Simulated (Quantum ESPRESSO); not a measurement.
## MnSb: energy over the lowest, antiferro +- against volume, fitted and tested on a withheld row

The database entry behind the starting cell differs from later determinations by our own check (a about 0.5 % long), so it need not match the best structure at ambient conditions.

System: MnSb, 2 Mn and 2 Sb in the cell, space group P6_3/mmc. From the study “MnSb: orders under volume”.

Method: PBE; plane waves with GBRV 1.5 PBE potentials (Quantum ESPRESSO 7.5). Settings shared by all rows: cutoff 544.23 eV, 8×8×8 k-mesh, fermi-dirac occupations, smearing width 0.05 eV.

The table, with one value held back:

```csv
volume (factor),"energy over the lowest, antiferro +- (meV an atom)"
0.92,56.46
0.96,55.44
1,67.15
1.04,?
1.08,119.36
```

**Question.** What energy over the lowest, antiferro +- should the row at volume = 1.04 factor hold? Fit a suitable law to the other rows.

**Law.** Energy against volume follows the Birch–Murnaghan form, which is a polynomial in the Eulerian strain: second order (which fixes B′ at 4), a parabola in t = (V/1)^(−2/3) − 1. In symbols, E = c0 + c1 t + c2 t², with energy over the lowest, antiferro +- in meV an atom.

**Fit.** Least squares on 4 rows gives c0 = 67.1377, c1 = -644.143 and c2 = 7999.25.

```csv
volume (factor),t,computed,fit,computed − fit
0.92,0.057162,56.46,56.455,0.005
0.96,0.027588,55.44,55.455,-0.015
1,0,67.15,67.138,0.012
1.08,-0.050013,119.36,119.362,-0.002
```

The slope vanishes at t = 0.04026, so the minimum lies at V = 1 × (1 + t)^(−3/2) = 0.9425. That is the minimum of this magnetic state alone.

Shape and fractional positions are held, so this modulus can lie above that of a cell free to relax.

**Prediction.** At volume = 1.04 factor, t = -0.025808, so the law predicts 89.090 meV an atom. The computed value is 89.15 meV an atom, 0.060 above the prediction. The row lies between fitted rows, so this is an interpolation.

Wall times in the study that this comes from, which may hold more runs than are used here (Quantum ESPRESSO's pw.x, SCF, MnSb, 4 atoms, k-mesh 8×8×8, cutoff 544.2 eV), all on 2 MPI ranks of AMD EPYC 9R45 (Zen 5), shared host:

| level | runs | wall time |
| --- | --- | --- |
| PBE, spin-polarised | 10 | 46 to 68 s each |
| PBE | 5 | 22 to 25 s each |

[Logs and program files are shortened in this print: banners, set-up blocks, solver, clock and traceback lines can be left out without a mark of their own.]

[Logs are printed without paths, hosts, clocks, repeated set-up lines and the standing remarks that a program may print on its own settings, such as how far it seeks lower states.]

[Hosts, paths, dates, database ids (printed as entryN), source tags and the programs' standing remarks are cut or masked in the printed files.]

[Where a cell is said to come from a database of computed structures, the database is the Materials Project.]
